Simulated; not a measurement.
# Charge state +1 of Sn_Si in SiO2 (P3_121)

How does the lattice of SiO2 (P3_121) respond to Sn_Si at charge +1, and which states lie at the filling edge? The model is a cell of 72 host atoms with 1 Si taken out and 1 Sn put in.

Method: plane-wave PAW DFT, r2SCAN; relaxation and single points of a defect supercell at fixed charge in a uniform background.

**1. Set-up**

The cell holds 72 atoms: 23 Si, 48 O and 1 Sn. Cell: a = 9.842 Å, b = 9.842 Å, c = 10.833 Å, α = 90.0°, β = 90.0°, γ = 120.0°. It derives from SiO2 (space group P3_121). Nearest the centre at fractional (0.266, 0.266, 0.500): Sn10 at 0.00 Å, O9 at 1.61 Å, O14 at 1.61 Å, O16 at 1.62 Å, O4 at 1.62 Å, Si30 at 3.06 Å, Si38 at 3.06 Å, Si12 at 3.06 Å. The cell carries charge +1.

Screening for the image-charge correction: ε∞ = (2.49, 2.49, 2.52), ε0 = (4.64, 4.64, 4.86), computed on the host (DFPT, PBEsol, on the r2SCAN cell), and a cell off the functional's own equilibrium shifts the ionic part.

The cell's shortest repeat is 9.8 Å.

The run is spin-polarised, with the moment locked to 1 μB.

**2. Relaxing the atoms, r2SCAN**

Random displacements of about 0.05 Å break the site symmetry at the start, so that the relaxation can reach a distorted minimum if there is one. Forces are taken at one point at (¼, ¼, ¼). The cell holds 1 electron fewer than the neutral one, with a uniform background that keeps it neutral on the whole. The electron count is odd, so at least one spin is unpaired; this run locks the moment at 1 μB.

A first try with fixed occupations did not converge (124 cycles in all, 7.1 min). This run has a Fermi–Dirac width of 0.01 eV.

File qp1_M1.relax_smeared/input.yaml:

```yaml
crystal:
  lattice:
    - [9.84220413, 0.0, 0.0]
    - [-4.92110207, 8.52359881, 0.0]
    - [0.0, 0.0, 10.83306953]
  atoms:
    - { symbol: Si, position: [0.26551436, 0.26551436, 0.0] }
    - { symbol: Si, position: [0.0, 0.23448564, 0.33333333] }
    - { symbol: Si, position: [0.23448564, 0.0, 0.16666667] }
    - { symbol: O, position: [0.13451903, 0.2066065, 0.39229212] }
    - { symbol: O, position: [0.2933935, 0.42791253, 0.05895878] }
    - { symbol: O, position: [0.07208747, 0.36548097, 0.22562545] }
    - { symbol: O, position: [0.2066065, 0.13451903, 0.10770788] }
    - { symbol: O, position: [0.36548097, 0.07208747, 0.27437455] }
    - { symbol: O, position: [0.42791253, 0.2933935, 0.44104122] }
    - { symbol: Sn, position: [0.26551436, 0.26551436, 0.5] }
    - { symbol: Si, position: [0.0, 0.23448564, 0.83333333] }
    - { symbol: Si, position: [0.23448564, 0.0, 0.66666667] }
    - { symbol: O, position: [0.13451903, 0.2066065, 0.89229212] }
    - { symbol: O, position: [0.2933935, 0.42791253, 0.55895878] }
    - { symbol: O, position: [0.07208747, 0.36548097, 0.72562545] }
    - { symbol: O, position: [0.2066065, 0.13451903, 0.60770788] }
    - { symbol: O, position: [0.36548097, 0.07208747, 0.77437455] }
    - { symbol: O, position: [0.42791253, 0.2933935, 0.94104122] }
    - { symbol: Si, position: [0.26551436, 0.76551436, 0.0] }
    - { symbol: Si, position: [0.0, 0.73448564, 0.33333333] }
    - { symbol: Si, position: [0.23448564, 0.5, 0.16666667] }
    - { symbol: O, position: [0.13451903, 0.7066065, 0.39229212] }
    - { symbol: O, position: [0.2933935, 0.92791253, 0.05895878] }
    - { symbol: O, position: [0.07208747, 0.86548097, 0.22562545] }
    - { symbol: O, position: [0.2066065, 0.63451903, 0.10770788] }
    - { symbol: O, position: [0.36548097, 0.57208747, 0.27437455] }
    - { symbol: O, position: [0.42791253, 0.7933935, 0.44104122] }
    - { symbol: Si, position: [0.26551436, 0.76551436, 0.5] }
    - { symbol: Si, position: [0.0, 0.73448564, 0.83333333] }
    - { symbol: Si, position: [0.23448564, 0.5, 0.66666667] }
    - { symbol: O, position: [0.13451903, 0.7066065, 0.89229212] }
    - { symbol: O, position: [0.2933935, 0.92791253, 0.55895878] }
    - { symbol: O, position: [0.07208747, 0.86548097, 0.72562545] }
    - { symbol: O, position: [0.2066065, 0.63451903, 0.60770788] }
    - { symbol: O, position: [0.36548097, 0.57208747, 0.77437455] }
    - { symbol: O, position: [0.42791253, 0.7933935, 0.94104122] }
    - { symbol: Si, position: [0.76551436, 0.26551436, 0.0] }
    - { symbol: Si, position: [0.5, 0.23448564, 0.33333333] }
    - { symbol: Si, position: [0.73448564, 0.0, 0.16666667] }
    - { symbol: O, position: [0.63451903, 0.2066065, 0.39229212] }
    - { symbol: O, position: [0.7933935, 0.42791253, 0.05895878] }
    - { symbol: O, position: [0.57208747, 0.36548097, 0.22562545] }
    - { symbol: O, position: [0.7066065, 0.13451903, 0.10770788] }
    - { symbol: O, position: [0.86548097, 0.07208747, 0.27437455] }
    - { symbol: O, position: [0.92791253, 0.2933935, 0.44104122] }
    - { symbol: Si, position: [0.76551436, 0.26551436, 0.5] }
    - { symbol: Si, position: [0.5, 0.23448564, 0.83333333] }
    - { symbol: Si, position: [0.73448564, 0.0, 0.66666667] }
    - { symbol: O, position: [0.63451903, 0.2066065, 0.89229212] }
    - { symbol: O, position: [0.7933935, 0.42791253, 0.55895878] }
    - { symbol: O, position: [0.57208747, 0.36548097, 0.72562545] }
    - { symbol: O, position: [0.7066065, 0.13451903, 0.60770788] }
    - { symbol: O, position: [0.86548097, 0.07208747, 0.77437455] }
    - { symbol: O, position: [0.92791253, 0.2933935, 0.94104122] }
    - { symbol: Si, position: [0.76551436, 0.76551436, 0.0] }
    - { symbol: Si, position: [0.5, 0.73448564, 0.33333333] }
    - { symbol: Si, position: [0.73448564, 0.5, 0.16666667] }
    - { symbol: O, position: [0.63451903, 0.7066065, 0.39229212] }
    - { symbol: O, position: [0.7933935, 0.92791253, 0.05895878] }
    - { symbol: O, position: [0.57208747, 0.86548097, 0.22562545] }
    - { symbol: O, position: [0.7066065, 0.63451903, 0.10770788] }
    - { symbol: O, position: [0.86548097, 0.57208747, 0.27437455] }
    - { symbol: O, position: [0.92791253, 0.7933935, 0.44104122] }
    - { symbol: Si, position: [0.76551436, 0.76551436, 0.5] }
    - { symbol: Si, position: [0.5, 0.73448564, 0.83333333] }
    - { symbol: Si, position: [0.73448564, 0.5, 0.66666667] }
    - { symbol: O, position: [0.63451903, 0.7066065, 0.89229212] }
    - { symbol: O, position: [0.7933935, 0.92791253, 0.55895878] }
    - { symbol: O, position: [0.57208747, 0.86548097, 0.72562545] }
    - { symbol: O, position: [0.7066065, 0.63451903, 0.60770788] }
    - { symbol: O, position: [0.86548097, 0.57208747, 0.77437455] }
    - { symbol: O, position: [0.92791253, 0.7933935, 0.94104122] }
  host:
    repeats: [2, 2, 2]
    atoms:
      - { symbol: Si, position: [0.53102872, 0.53102872, 0.0] }
      - { symbol: Si, position: [0.0, 0.46897128, 0.66666667] }
      # ... 7 more atoms of the perfect host
total_charge: 1
basis:
  ecutwfc: 500
  xc_grid: 2
hamiltonian:
  xc: r2scan
  pseudopotentials: { kind: paw, paw: { folder: soft_1 } }
kpoints:
  mp_grid: { grid: [1, 1, 1], shift: [0.25, 0.25, 0.25] }
magnetization:
  spin_polarized: true
  initial_magnetization: 1
  spin_locking: { lock_magnetization: hard }
scf:
  occupations: { method: fermi_dirac, width: 0.01 }
  max_iter: 80
output:
  forces: true
  charged_corrections:
    epsilon: [2.49, 2.49, 2.52]
    static_epsilon: [4.64, 4.64, 4.86]
    defect_position: [0.265514, 0.265514, 0.5]
relax:
  f_tol: 0.02
  max_steps: 80
  random_displacement: { amplitude: 0.05, seed: 6185 }
checkpoint:
  write: "../qp1_M1.relax_smeared.run"
  compress: false
  write_wavefunctions: true
  write_every: 100000
```

Started as:

```sh
$ dft run input.yaml --threads 4 --pin off --max-ram 15073MiB --backend cpu --events-out ev --progress --plain --runs-dir out
```

Numbers of over 12 decimals in the logs are rounded to 6 here.

Output:

```text
[... repeated set-up lines and file paths are left out, and long positions are rounded to six places ...]
Warning: This run holds its total moment fixed (magnetization.spin_locking.lock_magnetization: hard) and mixes its density by anderson or broyden (scf.mixing.algorithm, typed or taken by auto). [...]
Engine: dft, aarch64-unknown-linux-gnu
Pseudopotentials: kind: paw
Pseudopotential: Si, paw, valence charge 4, recommended cutoff 500 eV (meta_gga), soft_1/Si.paw
Pseudopotential: O, paw, valence charge 6, recommended cutoff 500 eV (meta_gga), soft_1/O.paw
Pseudopotential: Sn, paw, valence charge 14, recommended cutoff 500 eV (meta_gga), soft_1/Sn.paw
Functional definition: r2SCAN
  parameter k0 = 0.174
  parameter k1 = 0.065
  parameter a1 = 4.9479
  exchange = r2scan_x(k0 = k0, k1 = k1, a1 = a1)
  correlation = r2scan_c
Crystal: 72 atoms, lattice volume = 908.797 Å³
Basis set: ecut = 500 eV, 23025 PW (Γ), exchange–correlation on 144×144×160 points (8 copies of the dense FFT grid, shifted against one another)
Bands: 269, of which v1, the nominal top of the filled ones, is band 197 counted from 1 (196 counted from 0)
Symmetry: 1 space group operations
k-points: 1
Non-local potential: Si, projectors of the file, l = 0: 2, l = 1: 2, l = 2: 1
Non-local potential: O, projectors of the file, l = 0: 2, l = 1: 2, l = 2: 1
Non-local potential: Sn, projectors of the file, l = 0: 2, l = 1: 2, l = 2: 2, l = 3: 1
PAW form: soft (Blöchl's): semilocal exchange-correlation on the pseudo side does not see the compensation charge
PAW frozen core: Si, regenerated for the run's functional (the file was generated under x = pbe(κ = 0.804, μ = 0.219515), c = pbe(β = 0.066725))
PAW frozen core: O, regenerated for the run's functional (the file was generated under x = pbe(κ = 0.804, μ = 0.219515), c = pbe(β = 0.066725))
PAW frozen core: Sn, regenerated for the run's functional (the file was generated under x = pbe(κ = 0.804, μ = 0.219515), c = pbe(β = 0.066725))
PAW one-centre angular grid: Si, 302 points (default); XC on 160 Gauss nodes
PAW one-centre angular grid: O, 302 points (default); XC on 160 Gauss nodes
PAW one-centre angular grid: Sn, 590 points (default); XC on 160 Gauss nodes
Initial density: superposition of atomic densities (chi_scale 0.1, normalization cell, long waves kept (reshape's long-wave potential 0.35 eV rms))
Starting moments: Σ|m| = 1 μB on 72 of 72 sites
Initial wavefunctions: pseudopotential atomic-orbital guess
Functional: x = r2scan, c = r2scan; τ floored in thin density (d = 2e-4 eV/Å³)
SCF iter   1: F=—  HF=-48141.260074 eV  |F-HF|=—  |Δ(HF+E_count)|=         —  Δρ=6.87e-2 (↑6.87e-2 ↓6.81e-2)  dr2=1.58e2  dr2_τ=4.36e0  dr2_m=1.21e-1  M=1.000 μB ∫|m|=1.023 μB  β_m=1.20  ethr=3.10e-3  ⟨swp⟩=6.0  Hψ=2412  notcnv=0  defer=67
preconditioner: auto → Resta (q_TF=auto, 2.373 Å⁻¹)  ε∞=2.6  [insulator: Δε(μ)=0.047 eV  Ē_g=19.298 eV  σ=0.010 eV  W_gap=0.83  n_scr=212 (ndim 8)  ℏωp=24.2 eV  f_vac=0.004  D(μ)=16.05/eV (n_scr^D=84)  ε∞_Penn≈2.6]
spin=Collinear: Resta preconditioning applied to the charge; magnetization (m = ρ↑ − ρ↓) channel mixes plain (no charge-response kernel on spin).
SCF iter   2: F=—  HF=-48108.355571 eV  |F-HF|=—  |Δ(HF+E_count)|=    3.29e1  Δρ=3.38e-2 (↑3.34e-2 ↓3.38e-2)  dr2=4.07e1  dr2_τ=4.60e-1  dr2_m=1.25e-1  M=1.000 μB ∫|m|=1.159 μB  β_m=1.20  ethr=3.10e-3  ⟨swp⟩=3.0  Hψ=1034  notcnv=0  defer=134  κ⁻¹=1.0e0(r=1)
SCF iter   3: F=—  HF=-48104.353973 eV  |F-HF|=—  |Δ(HF+E_count)|=    4.00e0  Δρ=1.76e-2 (↑1.68e-2 ↓1.76e-2)  dr2=5.67e0  dr2_τ=1.07e-1  dr2_m=1.68e-1  M=1.000 μB ∫|m|=1.208 μB  β_m=1.20  ethr=3.10e-3  ⟨swp⟩=3.0  Hψ=1038  notcnv=0  defer=132  κ⁻¹=8.4e-2(r=2)
SCF iter   4: F=—  HF=-48104.875808 eV  |F-HF|=—  |Δ(HF+E_count)|=   5.22e-1  Δρ=1.26e-2 (↑1.15e-2 ↓1.26e-2)  dr2=2.41e0  dr2_τ=5.55e-2  dr2_m=6.83e-2  M=1.000 μB ∫|m|=1.203 μB  β_m=1.20  ethr=1.44e-3  ⟨swp⟩=3.0  Hψ=421  notcnv=0  defer=132  κ⁻¹=2.2e-2(r=3)
SCF iter   5: F=—  HF=-48105.041121 eV  |F-HF|=—  |Δ(HF+E_count)|=   1.65e-1  Δρ=8.48e-3 (↑7.04e-3 ↓8.48e-3)  dr2=1.08e0  dr2_τ=2.82e-2  dr2_m=7.98e-2  M=1.000 μB ∫|m|=1.175 μB  β_m=1.20  ethr=6.13e-4  ⟨swp⟩=2.0  Hψ=780  notcnv=0  defer=132  κ⁻¹=1.8e-2(r=4)
SCF iter   6: F=—  HF=-48105.162328 eV  |F-HF|=—  |Δ(HF+E_count)|=   1.21e-1  Δρ=4.64e-3 (↑3.73e-3 ↓4.64e-3)  dr2=3.41e-1  dr2_τ=8.49e-3  dr2_m=2.51e-2  M=1.000 μB ∫|m|=1.173 μB  β_m=1.20  ethr=2.75e-4  ⟨swp⟩=2.5  Hψ=572  notcnv=0  defer=132  κ⁻¹=7.9e-3(r=5)
SCF iter   7: F=—  HF=-48105.211031 eV  |F-HF|=—  |Δ(HF+E_count)|=   4.87e-2  Δρ=2.50e-3 (↑1.72e-3 ↓2.50e-3)  dr2=8.05e-2  dr2_τ=2.93e-3  dr2_m=1.38e-2  M=1.000 μB ∫|m|=1.146 μB  β_m=1.20  ethr=8.69e-5  ⟨swp⟩=2.5  Hψ=716  notcnv=0  defer=132  κ⁻¹=3.3e-3(r=6)
SCF iter   8: F=—  HF=-48105.237662 eV  |F-HF|=—  |Δ(HF+E_count)|=   2.66e-2  Δρ=1.72e-3 (↑8.35e-4 ↓1.72e-3)  dr2=5.05e-2  dr2_τ=9.56e-4  dr2_m=4.57e-3  M=1.000 μB ∫|m|=1.147 μB  β_m=1.20  ethr=2.05e-5  ⟨swp⟩=2.5  Hψ=813  notcnv=0  defer=132  κ⁻¹=4.2e-4(r=7)
SCF iter   9: F=—  HF=-48105.243752 eV  |F-HF|=—  |Δ(HF+E_count)|=   6.09e-3  Δρ=1.77e-3 (↑5.78e-4 ↓1.77e-3)  dr2=5.17e-2  dr2_τ=9.15e-4  dr2_m=6.25e-3  M=1.000 μB ∫|m|=1.156 μB  β_m=1.20  ethr=1.29e-5  ⟨swp⟩=3.5  Hψ=622  notcnv=0  defer=132  κ⁻¹=2.3e-4(r=8)
SCF iter  10: F=—  HF=-48105.245641 eV  |F-HF|=—  |Δ(HF+E_count)|=   1.89e-3  Δρ=9.16e-4 (↑4.03e-4 ↓9.16e-4)  dr2=1.18e-2  dr2_τ=2.77e-4  dr2_m=1.53e-3  M=1.000 μB ∫|m|=1.146 μB  β_m=1.20  ethr=1.29e-5  ⟨swp⟩=2.0  Hψ=525  notcnv=0  defer=132  κ⁻¹=4.5e-4(r=8)
SCF iter  11: F=—  HF=-48105.246439 eV  |F-HF|=—  |Δ(HF+E_count)|=   7.97e-4  Δρ=4.61e-4 (↑3.30e-4 ↓4.61e-4)  dr2=3.91e-3  dr2_τ=8.51e-5  dr2_m=2.17e-4  M=1.000 μB ∫|m|=1.146 μB  β_m=1.20  ethr=3.01e-6  ⟨swp⟩=1.5  Hψ=556  notcnv=0  defer=132  κ⁻¹=4.7e-4(r=8)
SCF iter  12: F=—  HF=-48105.248521 eV  |F-HF|=—  |Δ(HF+E_count)|=   2.08e-3  Δρ=3.87e-4 (↑2.06e-4 ↓3.87e-4)  dr2=2.43e-3  dr2_τ=5.06e-5  dr2_m=2.44e-4  M=1.000 μB ∫|m|=1.145 μB  β_m=1.20  ethr=9.94e-7  ⟨swp⟩=2.5  Hψ=874  notcnv=0  defer=132  κ⁻¹=5.3e-4(r=8)
SCF iter  13: F=—  HF=-48105.249116 eV  |F-HF|=—  |Δ(HF+E_count)|=   5.95e-4  Δρ=2.58e-4 (↑9.90e-5 ↓2.58e-4)  dr2=8.99e-4  dr2_τ=1.98e-5  dr2_m=1.25e-4  M=1.000 μB ∫|m|=1.145 μB  β_m=1.20  ethr=6.18e-7  ⟨swp⟩=1.5  Hψ=552  notcnv=0  defer=132  κ⁻¹=7.3e-4(r=8)
SCF iter  14: F=—  HF=-48105.249213 eV  |F-HF|=—  |Δ(HF+E_count)|=   9.75e-5  Δρ=8.87e-5 (↑6.61e-5 ↓8.87e-5)  dr2=1.43e-4  dr2_τ=2.63e-6  dr2_m=5.66e-6  M=1.000 μB ∫|m|=1.145 μB  β_m=1.20  ethr=2.29e-7  ⟨swp⟩=2.0  Hψ=553  notcnv=0  defer=132  κ⁻¹=1.6e-4(r=8)
[...]
relax step   5: F+E_penalty+E_count = -48119.16198607 eV  Δ(F+E_penalty+E_count) = -2.351e-2 eV  max|allowed force component| = 1.069e-1 eV/Å  Δτ_max = 0.0628 Å  (13 SCF iters, dr2 threshold 4.53e-6 eV, accepted)
relax step   6: F+E_penalty+E_count = -48119.16430019 eV  Δ(F+E_penalty+E_count) = -2.314e-3 eV  max|allowed force component| = 4.986e-2 eV/Å  Δτ_max = 0.0154 Å  (14 SCF iters, dr2 threshold 7.15e-7 eV, accepted)
relax step   7: F+E_penalty+E_count = -48119.16451862 eV  Δ(F+E_penalty+E_count) = -2.184e-4 eV  max|allowed force component| = 3.376e-2 eV/Å  Δτ_max = 0.0055 Å  (14 SCF iters, accepted)
relax step   8: F+E_penalty+E_count = -48119.16453079 eV  Δ(F+E_penalty+E_count) = -1.217e-5 eV  max|allowed force component| = 3.576e-2 eV/Å  Δτ_max = 0.0036 Å  (11 SCF iters, accepted)
relax step   9: F+E_penalty+E_count = -48119.16467045 eV  Δ(F+E_penalty+E_count) = -1.397e-4 eV  max|allowed force component| = 1.976e-3 eV/Å  Δτ_max = 0.0023 Å  (9 SCF iters, dr2 threshold 5.86e-7 eV, accepted)
iter 1 solved again at ethr=2.22e-12 eV; its pass at ethr=3.10e-3 eV (dr2=8.74e-9 eV) is discarded
SCF iter   1: F=—  HF=-48119.164670 eV  |F-HF|=—  |Δ(HF+E_count)|=         —  Δρ=6.12e-7 (↑5.58e-7 ↓6.12e-7)  dr2=8.77e-9  dr2_τ=1.96e-10  dr2_m=3.51e-10  M=1.000 μB ∫|m|=1.162 μB  β_m=1.20  ethr=2.22e-12  ⟨swp⟩=2.0  Hψ=1780  notcnv=0  defer=136
SCF iter   2: F=-48119.164670 eV  HF=-48119.164670 eV  |F-HF|=3.44e-9  |Δ(HF+E_count)|=   3.06e-9  Δρ=4.85e-7 (↑3.99e-7 ↓4.85e-7)  dr2=5.22e-9  dr2_τ=1.04e-10  dr2_m=2.20e-10  M=1.000 μB ∫|m|=1.162 μB  ethr=2.22e-12  ⟨swp⟩=2.0  Hψ=939  notcnv=0
SCF 10 converged in 2 iterations: F = -48119.164670 eV  dr2 = 5.22e-9
relax step  10: F+E_penalty+E_count = -48119.16467045 eV  Δ(F+E_penalty+E_count) = -1.128e-9 eV  max|allowed force component| = 1.981e-3 eV/Å  Δτ_max = 0.0000 Å  (2 SCF iters, accepted)
NSCF: frozen V_eff on 1 k-points
the band table was solved once a step of the walk had ended and its energy, with any forces and stress, was formed, with the checks that follow a solve (2632 applications of the Hamiltonian). They found nothing against the state; [...]
iter 1 solved again at ethr=1.32e-12 eV; its pass at ethr=3.10e-3 eV (dr2=5.20e-9 eV) is discarded
SCF iter   1: F=—  HF=-48119.164670 eV  |F-HF|=—  |Δ(HF+E_count)|=         —  Δρ=4.85e-7 (↑3.98e-7 ↓4.85e-7)  dr2=5.20e-9  dr2_τ=1.05e-10  dr2_m=2.19e-10  M=1.000 μB ∫|m|=1.162 μB  β_m=1.20  ethr=1.32e-12  ⟨swp⟩=2.0  Hψ=1861  notcnv=0
SCF iter   2: F=-48119.164670 eV  HF=-48119.164670 eV  |F-HF|=2.66e-9  |Δ(HF+E_count)|=   1.75e-9  Δρ=3.04e-7 (↑3.03e-7 ↓3.04e-7)  dr2=2.62e-9  dr2_τ=4.68e-11  dr2_m=4.07e-11  M=1.000 μB ∫|m|=1.162 μB  ethr=1.32e-12  ⟨swp⟩=2.0  Hψ=939  notcnv=0
SCF 11 converged in 2 iterations: F = -48119.164670 eV  dr2 = 2.62e-9
NSCF: frozen V_eff on 1 k-points
the band table was solved once a step of the walk had ended and its energy, with any forces and stress, was formed, with the checks that follow a solve (1882 applications of the Hamiltonian). They found nothing against the state; [...]
SCF converged after 2 iterations
Stability not checked: this state was not tested for a lower state beside it, because the mixer in use, unlike msr1, does not test its closes by its own steps (another_mixer; see scf.mixing.algorithm and scf.lower_state_search)
Magnetization: 1.0000 μB (197.0000 up, 196.0000 down)
Absolute magnetization: 1.1617 μB (∫|ρ↑−ρ↓|, with the PAW one-centre terms)
Spin contamination: 0.0005 ħ² per cell (⟨S²⟩ above its minimum at these occupations)
Per-site moments (μB) at R_I (Å): [(-0.000479049, 0.666124), (-0.000474814, 0.662678), (-0.000549433, 0.663680), [... 69 left out ...]
Free energy (F): -48119.164670 eV
Harris-Foulkes:  -48119.164670 eV  (|F-HF|=2.66e-9)
Internal energy: -48119.152737 eV  (E = F + TS)
E sigma→0 (E₀):  -48119.158704 eV
Entropy (-TS):   -0.011934 eV (-0.166 meV/atom)
Fermi energy:    2.193687 (↑ 4.924354, ↓ 2.193658) eV
--- Per-component energies (eV) ---
  E_band       = -2028.131186
  E_kinetic    = 9502.440971
  E_local      = -24641.731353  (includes V_loc(G=0)·N_el)
  E_nonlocal   = 3114.131827
  E_hartree    = 9222.990699
  E_xc         = -4770.612268
  E_vxc        = -6237.389796  (∫ρ·V_xc dr)
  E_paw        = -24281.013757  (= ΣΔE_a)
  E_vpaw       = -2602.530131  (= ΣTr[D̂ρ^β])
  E_aug_tail   = 0.013586  (compensation charges beyond the density's cutoff)
  E_vtau       = 390.952364  (kinetic-family band-sum trace: ∫τ·v_τ [+ j·A + Jᵃ·Aᵃ] dr)
  E_ewald      = -16262.816628
  E_core_change = -2.555814  (= ΣΔE_core)
  E_smearing   = -0.011934  (= −TS)
  E_closure    = 0.000000  (closes the sum)
  E_deformation_potential = 12.060513  (in the stress; not in F)
  Σ components = -48119.164670   (vs F -48119.164670, Δ=0.00e0)
--- Forces (eV/Å), atoms counted from 1 ---
  atom   1  Si    -0.00037752    -0.00002160    -0.00037710
  atom   2  Si    -0.00035505     0.00137423    -0.00014389
  [... 1 atom left out ...]
  atom   4  O     -0.00074328     0.00005376    -0.00035341
  [... 4 atoms left out ...]
  atom   9  O      0.00010656    -0.00011219    -0.00018650
  atom  10  Sn     0.00016732    -0.00017697     0.00033590
  [... 1 atom left out ...]
  atom  12  Si     0.00135541     0.00184962    -0.00135260
  [... 1 atom left out ...]
  atom  14  O      0.00121399    -0.00053766    -0.00114872
  [... 1 atom left out ...]
  atom  16  O      0.00017404     0.00022324     0.00020840
  [... 13 atoms left out ...]
  atom  30  Si    -0.00134943    -0.00017146     0.00197375
  [... 1 atom left out ...]
  atom  32  O     -0.00038807     0.00063454     0.00083371
  [... 5 atoms left out ...]
  atom  38  Si    -0.00010256    -0.00109434     0.00026261
  [... 34 atoms left out ...]
  max |Σ_I F_I| component: 2.30e-4 eV/Å
--- Charged-cell corrections in eV (Makov–Payne, q = +1.000 e, ε = [4.640, 4.640, 4.860]) ---
  F (periodic)     = -48119.164670  (uncorrected; the corrections below are reported, never added to it)
  E_corr1          = +0.447975  (monopole, q²α_M/2ε̄L, of the cell on which ε is isotropic)
  F Makov-Payne    = -48118.716696  (F + E_corr1; no measured alignment; for a localised charge, not one spread in a band: unchecked)
  no potential alignment in this run, which stands beside a crystal: run the host's input off dft write-host-input, and read the two finished runs by dft place-levels (neither reads a slab, a wire or a sheet, whose cell leaves a vacuum)
--- Band table (eV) ---
  k-point 0 ↑: bands = ["-18.5797", "-18.5554", "-18.5204", "-17.9822", [... 261 left out ...] "15.0089", "15.0494", "15.1554", "15.2095"]
  k-point 0 ↓: bands = ["-18.5687", "-18.5452", "-18.5121", "-17.9499", [... 261 left out ...] "15.0166", "15.0598", "15.1643", "15.2177"]
--- Relaxed structure (10 steps of the walk, 10 accepted, 0 SCFs on fresh bases) ---
  F+E_penalty+E_count = -48119.16467045 eV   max|allowed force component| = 1.981e-3 eV/Å
  atoms:
    - { symbol: Si, position: [0.272306, 0.272567, 0.000138] }
    - { symbol: Si, position: [-0.002728, 0.228012, 0.323505] }
    [... 1 atom left out ...]
    - { symbol: O, position: [0.134151, 0.192927, 0.363977] }
    [... 4 atoms left out ...]
    - { symbol: O, position: [0.475629, 0.309047, 0.443206] }
    - { symbol: Sn, position: [0.278085, 0.278670, 0.499932] }
    [... 1 atom left out ...]
    - { symbol: Si, position: [0.228631, -0.002144, 0.676284] }
    [... 1 atom left out ...]
    - { symbol: O, position: [0.307887, 0.475851, 0.556465] }
    [... 1 atom left out ...]
    - { symbol: O, position: [0.193627, 0.134836, 0.636108] }
    [... 13 atoms left out ...]
    - { symbol: Si, position: [0.231727, 0.518592, 0.671275] }
    [... 1 atom left out ...]
    - { symbol: O, position: [0.289372, 0.942275, 0.557204] }
    [... 5 atoms left out ...]
    - { symbol: Si, position: [0.518295, 0.231802, 0.329065] }
    [... 34 atoms left out ...]
```

It took 11 min on 4 threads of Arm Neoverse V1, shared host; peak memory 3.7 GiB; 43 min of CPU time.

(Part 1 of 2 ends here.)

[Logs are printed without paths, hosts, clocks, repeated set-up lines and the standing remarks that a program may print on its own settings, such as how far it seeks lower states.]

[Hosts, paths, dates, database ids (printed as entryN), source tags and the programs' standing remarks are cut or masked in the printed files.]

[A defect's name tells the site on which it was built; relaxed atoms can leave that site.]

[For some hosts the program warned that the k-mesh of the response run may be too coarse for force constants and the static dielectric constant; such warnings are not shown here.]
